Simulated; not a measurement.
## How the geometry moves the gap of Sb2S3 (Stibnite)

How far does the choice of cell move the gap? The case is Sb2S3 (Stibnite).

Method: PBE, HSE06 and G0W0, plane waves, PAW.

**Experimental background.**

- Gap 1.71 ± 0.03 eV: optical gap, Tauc plot assuming direct allowed transition; UV-vis reflectance, Kubelka-Munk and Tauc plot; powder (crystalline rods about 5.4 um long and 1 um wide, hot-injection synthesis at 150 C for 30 h, dispersed in isop) (“Revealing the formation mechanism and band gap tuning of Sb2S3 nanoparticles”, 2021, pmc:8450970).

- Gap 1.65 eV: optical absorption onset; optical absorption; film (160 nm hydrothermal polycrystalline film on CdS/FTO) (“Ultrafast self-trapping of photoexcited carriers sets the upper limit on antimony trisulfide photovoltaic devices”, 2019, pmc:6778121).

- Gap 1.7 eV: optical absorption onset; optical absorption; bulk crystal (130 nm flake exfoliated from a vapor-transport-grown single crystal) (“Ultrafast self-trapping of photoexcited carriers sets the upper limit on antimony trisulfide photovoltaic devices”, 2019, pmc:6778121).

- Gap 1.73 eV: optical gap; UV-visible absorption, Kubelka-Munk analysis; bulk crystal (natural single crystal) (“Phase transition mechanism and bandgap engineering of Sb2S3 at gigapascal pressures”, 2021, pmc:9814834).

## 1. The structure

Symmetry: Pnma, No. 62, orthorhombic system. The conventional cell has a = 11.311 Å, b = 3.839 Å, c = 11.223 Å, α = 90.00°, β = 90.00°, γ = 90.00°. Nearest to Sb lie 6 S at 2.52 to 3.16 Å. Sb has 5 S at 2.46 to 2.85 Å nearest. Nearest to S lie 3 Sb at 2.52 to 2.68 Å. S has 5 Sb at 2.46 to 3.11 Å nearest. Nearest to S lie 3 Sb at 2.54 to 3.16 Å. Farther neighbours and most contacts between anions are not listed.

The cell and positions come from the Crystallography Open Database and are kept as given unless a step says otherwise. Spin-orbit coupling is left out unless a step names it. The default PAW set here is soft_2. Its files were made with PBE.

## 2. PBE bands at the given cell

The cheap functional maps the bands first; the places of the edges decide which points the dearer methods must see.

This step: DFT, PBE, plane waves, PAW.

input.yaml reads:

```yaml
crystal:
  lattice:
    - [11.311, 0.0, 0.0]
    - [0.0, 3.8389, 0.0]
    - [0.0, 0.0, 11.223]
  atoms:
    - { symbol: Sb, position: [0.47061, 0.25, 0.32595] }
    - { symbol: Sb, position: [0.02939, 0.75, 0.82595] }
    - { symbol: Sb, position: [0.97061, 0.25, 0.17405] }
    - { symbol: Sb, position: [0.52939, 0.75, 0.67405] }
    - { symbol: Sb, position: [0.35059, 0.75, 0.03602] }
    - { symbol: Sb, position: [0.14941, 0.25, 0.53602] }
    - { symbol: Sb, position: [0.85059, 0.75, 0.46398] }
    - { symbol: Sb, position: [0.64941, 0.25, 0.96398] }
    - { symbol: S, position: [0.29214, 0.25, 0.19181] }
    - { symbol: S, position: [0.20786, 0.75, 0.69181] }
    - { symbol: S, position: [0.79214, 0.25, 0.30819] }
    - { symbol: S, position: [0.70786, 0.75, 0.80819] }
    - { symbol: S, position: [0.5498, 0.75, 0.123] }
    - { symbol: S, position: [0.9502, 0.25, 0.623] }
    - { symbol: S, position: [0.0498, 0.75, 0.377] }
    - { symbol: S, position: [0.4502, 0.25, 0.877] }
    - { symbol: S, position: [0.3751, 0.75, 0.4389] }
    - { symbol: S, position: [0.1249, 0.25, 0.9389] }
    - { symbol: S, position: [0.8751, 0.75, 0.0611] }
    - { symbol: S, position: [0.6249, 0.25, 0.5611] }
kpoints:
  mp_grid: { grid: [2, 6, 2] }
  band_path:
    path:
      - [[0.0, 0.0, 0.0], [0.5, 0.0, 0.0], [0.5, 0.5, 0.0], [0.0, 0.5, 0.0], [0.0, 0.0, 0.0], [0.0, 0.0, 0.5], [0.5, 0.0, 0.5], [0.5, 0.5, 0.5], [0.0, 0.5, 0.5], [0.0, 0.0, 0.5]]
      - [[0.5, 0.0, 0.0], [0.5, 0.0, 0.5]]
      - [[0.0, 0.5, 0.0], [0.0, 0.5, 0.5]]
      - [[0.5, 0.5, 0.0], [0.5, 0.5, 0.5]]
    npoints: 10
hamiltonian:
  xc: pbe
scf:
  occupations: { method: fermi_dirac, width: 0.02 }
  n_extra_bands: 10
output:
  eigenvalues: true
  write_density: true
  write_potential: true
  elf: true
  volumetric_format: npy
```

Run with:

```console
$ dft run input.yaml --threads 3 --pin off --max-ram 92160MiB --backend cuda --events-out ev --progress --plain --runs-dir out --devices 1 --max-vram 13GiB
```

Numbers of over 12 decimals in the logs are rounded to 6 here.

The program printed:

```text
scf.n_extra_bands = 10 over 96 filled bands (N_el = 192.0): the run solves 106 bands
GPUs: using 1 of 1 available (devices: 1).
Engine: dft, x86_64-unknown-linux-gnu
Pseudopotentials: kind: paw
Pseudopotential: Sb, paw, valence charge 15, recommended cutoff 420 eV (normal), Sb.paw
Pseudopotential: S, paw, valence charge 6, recommended cutoff 420 eV (normal), S.paw
Functional definition: PBE
  parameter kappa = 0.804
  parameter beta = 0.066725
  exchange = pbe_x(kappa = kappa, mu = beta*pi^2/3)
  correlation = pbe_c(beta = beta)
device memory: the entry about to start is reckoned to put 7.0 GiB on a device that reports 28.7 GiB free (of which the cap on the GPU budget leaves the run 13.0 GiB)
GPU FFT provider: cuFFT
GPU libraries: cuBLAS 13.8.2, cuFFT 12.4.0, cuSOLVER 12.3.4
Crystal: 20 atoms, lattice volume = 487.323 Å³
Basis set: ecut = 420 eV, 9525 PW (Γ)
Bands: 106, of which v1, the nominal top of the filled ones, is band 96 counted from 1 (95 counted from 0)
Symmetry: 8 space group operations
Space group: Pnma (ITA 62), of the structure as read, at distance tolerance 7.9e-5 Å
k-points: 16 of 24
Non-local potential: Sb, projectors of the file, l = 0: 2, l = 1: 2, l = 2: 2, l = 3: 2
Non-local potential: S, projectors of the file, l = 0: 2, l = 1: 2, l = 2: 2
PAW form: soft (Blöchl's): semilocal exchange-correlation on the pseudo side does not see the compensation charge
PAW one-centre angular grid: Sb, 590 points (default); XC on 64 Gauss nodes
PAW one-centre angular grid: S, 110 points (default); XC on 64 Gauss nodes
Initial density: superposition of atomic densities (neutral atoms: chi_scale 0, normalization atom), corrected by the library's trained network
Initial wavefunctions: pseudopotential atomic-orbital guess
GPU buffer pool allocated for 172800 grid points (all kernels)
GPU transforms: local potential and band sums: pruned to the plane-wave sphere, on 75×25×75
Functional: x = pbe(κ = 0.804, μ = 0.219515), c = pbe(β = 0.066725)
SCF iter   1: F=—  HF=-62705.681031 eV  |F-HF|=—  |Δ(HF+E_count)|=         —  Δρ=1.50e-3  dr2=1.42e-2  ethr=1.77e-3  ⟨swp⟩=6.6  Hψ=7023  notcnv=0
preconditioner: auto → Resta (q_TF=auto, 2.336 Å⁻¹)  ε∞=6.0  [insulator: Δε(μ)=1.312 eV  Ē_g=7.933 eV  σ=0.020 eV  W_gap=1.00  n_scr=110 (ndim 8)  ℏωp=17.8 eV  f_vac=0.022  D(μ)=0.00/eV (n_scr^D=0)  ε∞_Penn≈6.0]
SCF iter   2: F=—  HF=-62705.678384 eV  |F-HF|=—  |Δ(HF+E_count)|=   2.65e-3  Δρ=7.85e-4  dr2=3.07e-3  ethr=7.38e-6  ⟨swp⟩=2.1  Hψ=3661  notcnv=0  defer=60
SCF iter   3: F=—  HF=-62705.680493 eV  |F-HF|=—  |Δ(HF+E_count)|=   2.11e-3  Δρ=2.57e-4  dr2=2.98e-4  ethr=1.60e-6  ⟨swp⟩=3.0  Hψ=3155  notcnv=0  defer=60
SCF iter   4: F=—  HF=-62705.680303 eV  |F-HF|=—  |Δ(HF+E_count)|=   1.91e-4  Δρ=9.14e-5  dr2=4.86e-5  ethr=1.55e-7  ⟨swp⟩=2.0  Hψ=2322  notcnv=0  defer=60
SCF iter   5: F=—  HF=-62705.681121 eV  |F-HF|=—  |Δ(HF+E_count)|=   8.19e-4  Δρ=2.29e-5  dr2=5.02e-6  ethr=2.53e-8  ⟨swp⟩=2.7  Hψ=2946  notcnv=0  defer=60
SCF iter   6: F=—  HF=-62705.681128 eV  |F-HF|=—  |Δ(HF+E_count)|=   6.83e-6  Δρ=1.09e-5  dr2=9.37e-7  ethr=2.61e-9  ⟨swp⟩=2.0  Hψ=2438  notcnv=0  defer=60
SCF iter   7: F=—  HF=-62705.681129 eV  |F-HF|=—  |Δ(HF+E_count)|=   9.02e-7  Δρ=3.87e-6  dr2=1.25e-7  ethr=4.88e-10  ⟨swp⟩=2.0  Hψ=2454  notcnv=0  defer=60
SCF iter   8: F=-62705.681129 eV  HF=-62705.681129 eV  |F-HF|=3.05e-9  |Δ(HF+E_count)|=   6.97e-8  Δρ=1.26e-6  dr2=1.41e-8  ethr=5.21e-11  ⟨swp⟩=7.2  Hψ=5148  notcnv=0
SCF 1 converged in 8 iterations: F = -62705.681129 eV  dr2 = 1.41e-8
[...]
device memory: the entry about to start is reckoned to put 7.0 GiB on a device that reports 26.9 GiB free (of which the cap on the GPU budget leaves the run 13.0 GiB)
NSCF: frozen V_eff on 124 k-points
SCF converged after 8 iterations
Free energy (F): -62705.681129 eV
Harris-Foulkes:  -62705.681129 eV  (|F-HF|=3.05e-9)
Internal energy: -62705.681129 eV  (E = F + TS)
E sigma→0 (E₀):  -62705.681129 eV
Fermi energy:    7.878736 eV
--- Per-component energies (eV) ---
  E_band       = -1543.474408
  E_kinetic    = 2929.175757
  E_local      = -15922.840107  (includes V_loc(G=0)·N_el)
  E_nonlocal   = 3237.465345
  E_hartree    = 7013.040144
  E_xc         = -2272.412986
  E_vxc        = -1817.512868  (∫ρ·V_xc dr)
  E_paw        = -43796.173194  (= ΣΔE_a)
  E_vpaw       = -3995.843442  (= ΣTr[D̂ρ^β])
  E_aug_tail   = 0.000008  (compensation charges beyond the density's cutoff)
  E_ewald      = -13893.936097
  E_smearing   = -0.000000  (= −TS)
  E_closure    = -0.000000  (closes the sum)
  Σ components = -62705.681129   (vs F -62705.681129, Δ=0.00e0)
--- Band table (eV; the first three rows and the last of 16) ---
  k-point 0: bands = [... 92 lower, 7.0094, 7.0163, 7.0349, 7.2318, 8.6412, 8.7811, 8.8044, 9.0244, ... 6 higher]
  k-point 1: bands = [... 92 lower, 7.0203, 7.0203, 7.1412, 7.1412, 8.5375, 8.5375, 9.3415, 9.3415, ... 6 higher]
  k-point 2: bands = [... 92 lower, 6.8399, 6.9350, 6.9370, 7.0574, 9.0044, 9.0339, 9.3422, 9.5558, ... 6 higher]
  k-point 15: bands = [... 92 lower, 6.4296, 6.4296, 6.4296, 6.4296, 9.3134, 9.3134, 9.3134, 9.3134, ... 6 higher]
```

It took 17 s on 1 × NVIDIA H100 80GB HBM3 (shared by 6 runs) with 3 threads of AMD EPYC 7R13 (Zen 3), shared host; peak memory 1.3 GiB; 36 s of CPU time.

In the SCF lines HF is the Harris–Foulkes energy and dr2 the Hartree energy of the density residual, in eV; the loop may stop once dr2 is under the threshold and the program's other checks hold. Hψ counts applications of the Hamiltonian.

This step gave:

| Quantity | Value |
| --- | --- |
| filled bands | 96 |
| gap | 1.304 eV |
| valence top at | Γ |
| conduction bottom at | k = (0.000, 0.000, 0.450) |
| least direct gap | 1.391 eV |

The gap is indirect, with the least direct gap 0.09 eV higher.

## 3. The relaxed cell

Cell and ions were relaxed with PBE-D3(BJ); that run is not shown. It left this cell:

Symmetry: Pnma, No. 62, orthorhombic system. Conventional cell: a = 11.178 Å, b = 3.845 Å, c = 10.934 Å, α = 90.00°, β = 90.00°, γ = 90.00°. Nearest to Sb lie 6 S at 2.57 to 3.02 Å. Nearest to Sb lie 5 S at 2.50 to 2.85 Å. Nearest to S lie 3 Sb at 2.57 to 2.67 Å. Nearest to S lie 5 Sb at 2.50 to 3.02 Å. Nearest to S lie 3 Sb at 2.57 to 3.02 Å. Farther neighbours and most contacts between anions are not listed.

## 4. PBE at the relaxed cell

The cell differs from the one that the last finished run ended in (a 11.311 → 11.178 Å, c 11.223 → 10.934 Å; other edges change by under 0.2 %).

input.yaml, the sections that differ from step 2:

```yaml
crystal:
  lattice:
    - [11.1775086361, 0.0, 0.0]
    - [0.0, 3.8446149737, 0.0]
    - [0.0, 0.0, 10.9337208842]
  atoms:
    - { symbol: Sb, position: [0.4786911157, 0.25, 0.3263370021] }
    - { symbol: Sb, position: [0.0213088843, 0.75, 0.8263370021] }
    - { symbol: Sb, position: [0.9786911157, 0.25, 0.1736629979] }
    - { symbol: Sb, position: [0.5213088843, 0.75, 0.6736629979] }
    - { symbol: Sb, position: [0.3456750825, 0.75, 0.0343046072] }
    - { symbol: Sb, position: [0.1543249175, 0.25, 0.5343046072] }
    - { symbol: Sb, position: [0.8456750825, 0.75, 0.4656953928] }
    - { symbol: Sb, position: [0.6543249175, 0.25, 0.9656953928] }
    - { symbol: S, position: [0.2888367417, 0.25, 0.1936803317] }
    - { symbol: S, position: [0.2111632583, 0.75, 0.6936803317] }
    - { symbol: S, position: [0.7888367417, 0.25, 0.3063196683] }
    - { symbol: S, position: [0.7111632583, 0.75, 0.8063196683] }
    - { symbol: S, position: [0.5504296536, 0.75, 0.1267912156] }
    - { symbol: S, position: [0.9495703464, 0.25, 0.6267912156] }
    - { symbol: S, position: [0.0504296536, 0.75, 0.3732087844] }
    - { symbol: S, position: [0.4495703464, 0.25, 0.8732087844] }
    - { symbol: S, position: [0.3753314178, 0.75, 0.4414561785] }
    - { symbol: S, position: [0.1246685822, 0.25, 0.9414561785] }
    - { symbol: S, position: [0.8753314178, 0.75, 0.0585438215] }
    - { symbol: S, position: [0.6246685822, 0.25, 0.5585438215] }
# kpoints, hamiltonian, scf, output: as in step 2
```

The program printed:

```text
[...]
GPUs: using 1 of 1 available (devices: 1).
[...]
GPU FFT provider: cuFFT
GPU libraries: cuBLAS 13.8.2, cuFFT 12.4.0, cuSOLVER 12.3.4
Crystal: 20 atoms, lattice volume = 469.857 Å³
Basis set: ecut = 420 eV, 9217 PW (Γ)
Bands: 106, of which v1, the nominal top of the filled ones, is band 96 counted from 1 (95 counted from 0)
Symmetry: 8 space group operations
[...]
k-points: 16 of 24
[...]
--- Band table (eV; the first three rows and the last of 16) ---
  k-point 0: bands = [... 92 lower, 7.4864, 7.5231, 7.6092, 7.7717, 8.9930, 9.3061, 9.3241, 9.6518, ... 6 higher]
  k-point 1: bands = [... 92 lower, 7.5463, 7.5463, 7.6180, 7.6180, 9.0390, 9.0390, 9.8369, 9.8369, ... 6 higher]
  k-point 2: bands = [... 92 lower, 7.3452, 7.3965, 7.4087, 7.6188, 9.2921, 9.3233, 9.7946, 10.0811, ... 6 higher]
  k-point 15: bands = [... 92 lower, 6.9318, 6.9318, 6.9318, 6.9318, 9.7496, 9.7496, 9.7496, 9.7496, ... 6 higher]
[key lines of the parts left out:]
SCF converged after 7 iterations
Free energy (F): -62705.518285 eV
Fermi energy:    8.381525 eV
```

It took 12 s on 1 × NVIDIA H100 80GB HBM3 (shared by 6 runs) with 3 threads; peak memory 1.3 GiB; 16 s of CPU time.

This step gave:

```
gap                  : 1.220 eV
valence top at       : k = (0.000, 0.000, 0.100)
conduction bottom at : Γ
least direct gap     : 1.221 eV
```

The gap is indirect, with the least direct gap 0.001 eV higher.

## 5. HSE06 at the relaxed cell

The screened hybrid is the usual rung above semilocal functionals: a quarter of exact exchange, cut off beyond a few ångström.

This step: DFT, HSE06, plane waves, PAW.

input.yaml: that of step 4 with these lines changed.

```diff
@@ -27,14 +27,20 @@
 kpoints:
-  mp_grid: { grid: [2, 6, 2] }
+  mp_grid: { grid: [2, 4, 2] }
   band_path:
     path:
-      - [[0.0, 0.0, 0.0], [0.5, 0.0, 0.0], [0.5, 0.5, 0.0], [0.0, 0.5, 0.0], [0.0, 0.0, 0.0], [0.0, 0.0, 0.5], [0.5, 0.0, 0.5], [0.5, 0.5, 0.5], [0.0, 0.5, 0.5], [0.0, 0.0, 0.5]]
-      - [[0.5, 0.0, 0.0], [0.5, 0.0, 0.5]]
-      - [[0.0, 0.5, 0.0], [0.0, 0.5, 0.5]]
-      - [[0.5, 0.5, 0.0], [0.5, 0.5, 0.5]]
-    npoints: 10
+      - [0.0, 0.0, 0.0]
+      - [0.5, 0.0, 0.0]
+      - [0.5, 0.5, 0.0]
+      - [0.0, 0.5, 0.0]
+      - [0.0, 0.0, 0.5]
+      - [0.5, 0.0, 0.5]
+      - [0.5, 0.5, 0.5]
+      - [0.0, 0.5, 0.5]
+      - [0.0, 0.0, 0.45]
+      - [0.0, 0.0, 0.1]
+    npoints: 1
 hamiltonian:
-  xc: pbe
+  xc: hse06
 scf:
-  occupations: { method: fermi_dirac, width: 0.02 }
+  occupations: { method: fixed }
   n_extra_bands: 10
```

The program printed:

```text
[...]
GPUs: using 1 of 1 available (devices: 1).
[...]
davidson cushion auto → on  (no smearing: the cushion is to keep the highest requested band from converging to the state above it; pin scf.eigensolver.cushion to override)
[...]
GPU FFT provider: cuFFT
GPU libraries: cuBLAS 13.8.2, cuFFT 12.4.0, cuSOLVER 12.3.4
Crystal: 20 atoms, lattice volume = 469.857 Å³
Basis set: ecut = 420 eV, 9217 PW (Γ)
[...]
Fermi energy:    7.472533 eV
[...]
--- Band table (eV; the first three rows and the last of 12) ---
  k-point 0: bands = [... 92 lower, 7.0742, 7.1491, 7.2124, 7.4725, 9.1441, 9.4652, 9.5806, 9.9058, ... 6 higher]
  k-point 1: bands = [... 92 lower, 7.1379, 7.1379, 7.2350, 7.2350, 9.2239, 9.2239, 10.0849, 10.0849, ... 6 higher]
  k-point 2: bands = [... 92 lower, 6.8038, 6.8160, 6.9089, 7.0857, 9.2565, 9.9812, 10.2864, 10.5186, ... 6 higher]
  k-point 11: bands = [... 92 lower, 6.4416, 6.4416, 6.4416, 6.4416, 9.9819, 9.9819, 9.9819, 9.9819, ... 6 higher]
[key lines of the parts left out:]
Free energy (F): -62744.793417 eV
```

It took 1.9 min on 1 × NVIDIA H100 80GB HBM3 (shared by 6 runs) with 3 threads; peak memory 2.2 GiB.

Numbers from this step:

* gap: 1.672 eV
* valence top at: Γ
* conduction bottom at: Γ
* least direct gap: 1.672 eV

The gap stands +0.45 eV against PBE.

(Part 1 of 2 ends here.)

[Paths, hosts, dates, memory and timing lines, banners, echoed tables and standing remarks are left out of the program output.]

[Logs are printed without paths, hosts, clocks, repeated set-up lines and the standing remarks that a program may print on its own settings, such as how far it seeks lower states.]

[Runs of the session that timed out or met a known fault of the program may be left out.]

[Cells called generated may have been cut or substituted from an entry of the Crystallography Open Database or the Materials Project.]

[Hosts, paths, dates, database ids (printed as entryN), source tags and the programs' standing remarks are cut or masked in the printed files.]
